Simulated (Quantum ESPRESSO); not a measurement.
**As2Pt (Sperrylite): which magnetic order is lowest**

Aim: find out which collinear order of As2Pt (Sperrylite) costs least.

Main program and level: Quantum ESPRESSO 7.5; LDA; plane waves with GBRV 1.5 LDA potentials, no spin-orbit coupling.

This is a report of a sequence of runs, with most program output left out.

### 1. The structure

The structure is cubic, space group Pa-3 (No. 205). Conventional cell: a = 5.966 Å, b = 5.966 Å, c = 5.966 Å, α = 90.00°, β = 90.00°, γ = 90.00°. As has 1 As at 2.42 Å and 3 Pt at 2.49 Å nearest. Nearest to Pt lie 6 As at 2.49 Å. Farther neighbours are not listed.

The cell comes from the Crystallography Open Database.

### 2. Start 1: ferro ++++

The signs are those of the starting moments on the seeded atoms, the atoms that are given a moment.

pw.in reads:

```
&CONTROL
  calculation = 'scf'
  prefix = 'pwscf'
  outdir = './tmp'
  pseudo_dir = './pseudo'
  disk_io = 'nowf'
/
&SYSTEM
  ibrav = 0
  nat = 12
  ntyp = 2
  ecutwfc = 40
  ecutrho = 280
  nbnd = 69
  occupations = 'smearing'
  smearing = 'fd'
  degauss = 0.00734986
  nspin = 2
  starting_magnetization(1) = 0
  starting_magnetization(2) = 0.0375
/
&ELECTRONS
  conv_thr = 2.4d-08
  electron_maxstep = 150
  mixing_beta = 0.3
/
ATOMIC_SPECIES
As     74.9216 as_lda_v1.uspp.F.UPF
Pt    195.0840 pt_lda_v1.4.uspp.F.UPF
CELL_PARAMETERS angstrom
   5.9665000000    0.0000000000    0.0000000000
   0.0000000000    5.9665000000    0.0000000000
   0.0000000000    0.0000000000    5.9665000000
ATOMIC_POSITIONS crystal
As      0.3830000000    0.3830000000    0.3830000000
As      0.1170000000    0.6170000000    0.8830000000
As      0.8830000000    0.1170000000    0.6170000000
As      0.6170000000    0.8830000000    0.1170000000
As      0.6170000000    0.6170000000    0.6170000000
As      0.8830000000    0.3830000000    0.1170000000
As      0.1170000000    0.8830000000    0.3830000000
As      0.3830000000    0.1170000000    0.8830000000
Pt      0.0000000000    0.0000000000    0.0000000000
Pt      0.5000000000    0.0000000000    0.5000000000
Pt      0.5000000000    0.5000000000    0.0000000000
Pt      0.0000000000    0.5000000000    0.5000000000
K_POINTS automatic
4 4 4 0 0 0
```

Command:

```sh
$ OMP_NUM_THREADS=1 mpirun -n 4 pw.x -nk 4 -in pw.in > pw.out
```

Wall time 63 s (4 MPI ranks of Arm Neoverse V2, shared host); peak memory 0.81 GiB.

The spin moment in the atom's sphere vanishes on all atoms.

Numbers from this step:

```yaml
smearing_term_ts: 0.01492 eV
magnetization: 0 μB
absolute_magnetization: 0 μB
final_state: non-magnetic
```

### 3. Start 2: antiferro ++−−

Changes to pw.in since step 2:

```diff
@@ -10,6 +10,6 @@
   nat = 12
-  ntyp = 2
+  ntyp = 3
   ecutwfc = 40
   ecutrho = 280
-  nbnd = 69
+  nbnd = 68
   occupations = 'smearing'
@@ -20,2 +20,3 @@
   starting_magnetization(2) = 0.0375
+  starting_magnetization(3) = -0.0375
 /
@@ -28,3 +29,4 @@
 As     74.9216 as_lda_v1.uspp.F.UPF
-Pt    195.0840 pt_lda_v1.4.uspp.F.UPF
+Pt1   195.0840 pt_lda_v1.4.uspp.F.UPF
+Pt2   195.0840 pt_lda_v1.4.uspp.F.UPF
 CELL_PARAMETERS angstrom
@@ -42,6 +44,6 @@
 As      0.3830000000    0.1170000000    0.8830000000
-Pt      0.0000000000    0.0000000000    0.0000000000
-Pt      0.5000000000    0.0000000000    0.5000000000
-Pt      0.5000000000    0.5000000000    0.0000000000
-Pt      0.0000000000    0.5000000000    0.5000000000
+Pt1     0.0000000000    0.0000000000    0.0000000000
+Pt1     0.5000000000    0.0000000000    0.5000000000
+Pt2     0.5000000000    0.5000000000    0.0000000000
+Pt2     0.0000000000    0.5000000000    0.5000000000
 K_POINTS automatic
```

Elapsed: 2.7 min, on 4 MPI ranks; peak memory 1.3 GiB.

The spin moment in the atom's sphere vanishes on all atoms.

Read from the output:

| Item | Value |
| --- | --- |
| smearing term TS | 0.01492 eV |
| magnetization | 0 μB |
| absolute magnetization | 0 μB |
| final state | non-magnetic |

### 4. Run 3 (ferri +++−)

Changes to pw.in since step 3:

```diff
@@ -46,3 +46,3 @@
 Pt1     0.5000000000    0.0000000000    0.5000000000
-Pt2     0.5000000000    0.5000000000    0.0000000000
+Pt1     0.5000000000    0.5000000000    0.0000000000
 Pt2     0.0000000000    0.5000000000    0.5000000000
```

The job ended after 83 s (4 MPI ranks; peak memory 1.1 GiB; 5.5 min of CPU time).

The spin moment in the atom's sphere vanishes on all atoms.

Read from the output:

* smearing term TS: 0.01492 eV
* magnetization: 0 μB
* absolute magnetization: 0 μB
* final state: non-magnetic

### 5. Energies of the orders

An order is kept where moments of 0.15 μB or more survive with the typed signs; meshes match where a doubled cell samples the same k points as the first cell.

Orders:

| start | final state | typed order kept | energy over the lowest (meV a seeded atom) | largest site moment (μB) | net moment (μB a cell of the first run) | mesh matched | CPU time (s) |
| --- | --- | --- | --- | --- | --- | --- | --- |
| ferro ++++ | non-magnetic | no | 0 | 0 | 0 | yes | 252.8 |
| antiferro ++-- | non-magnetic | no | 0 | 0 | 0 | yes | 650.7 |
| ferri +++- | non-magnetic | no | 0 | 0 | 0 | yes | 329.6 |

### 6. What came out

```
lowest state found  : non-magnetic (from ferro ++++, antiferro ++-- and ferri +++-)
largest site moment : 0 μB
```

The lowest state carries no moment, and no start kept one. Only these 3 starts were compared; other wavevectors, canted and longer-period orders were not. Energies are free energies at an electronic temperature of 1160 K, which lowers moments and differences where the moments are itinerant.

[Logs and program files are shortened in this print: banners, set-up blocks, solver, clock and traceback lines can be left out without a mark of their own.]

[Logs are printed without paths, hosts, clocks, repeated set-up lines and the standing remarks that a program may print on its own settings, such as how far it seeks lower states.]

[Hosts, paths, dates, database ids (printed as entryN), source tags and the programs' standing remarks are cut or masked in the printed files.]

[Where a cell is said to come from a database of computed structures, the database is the Materials Project.]
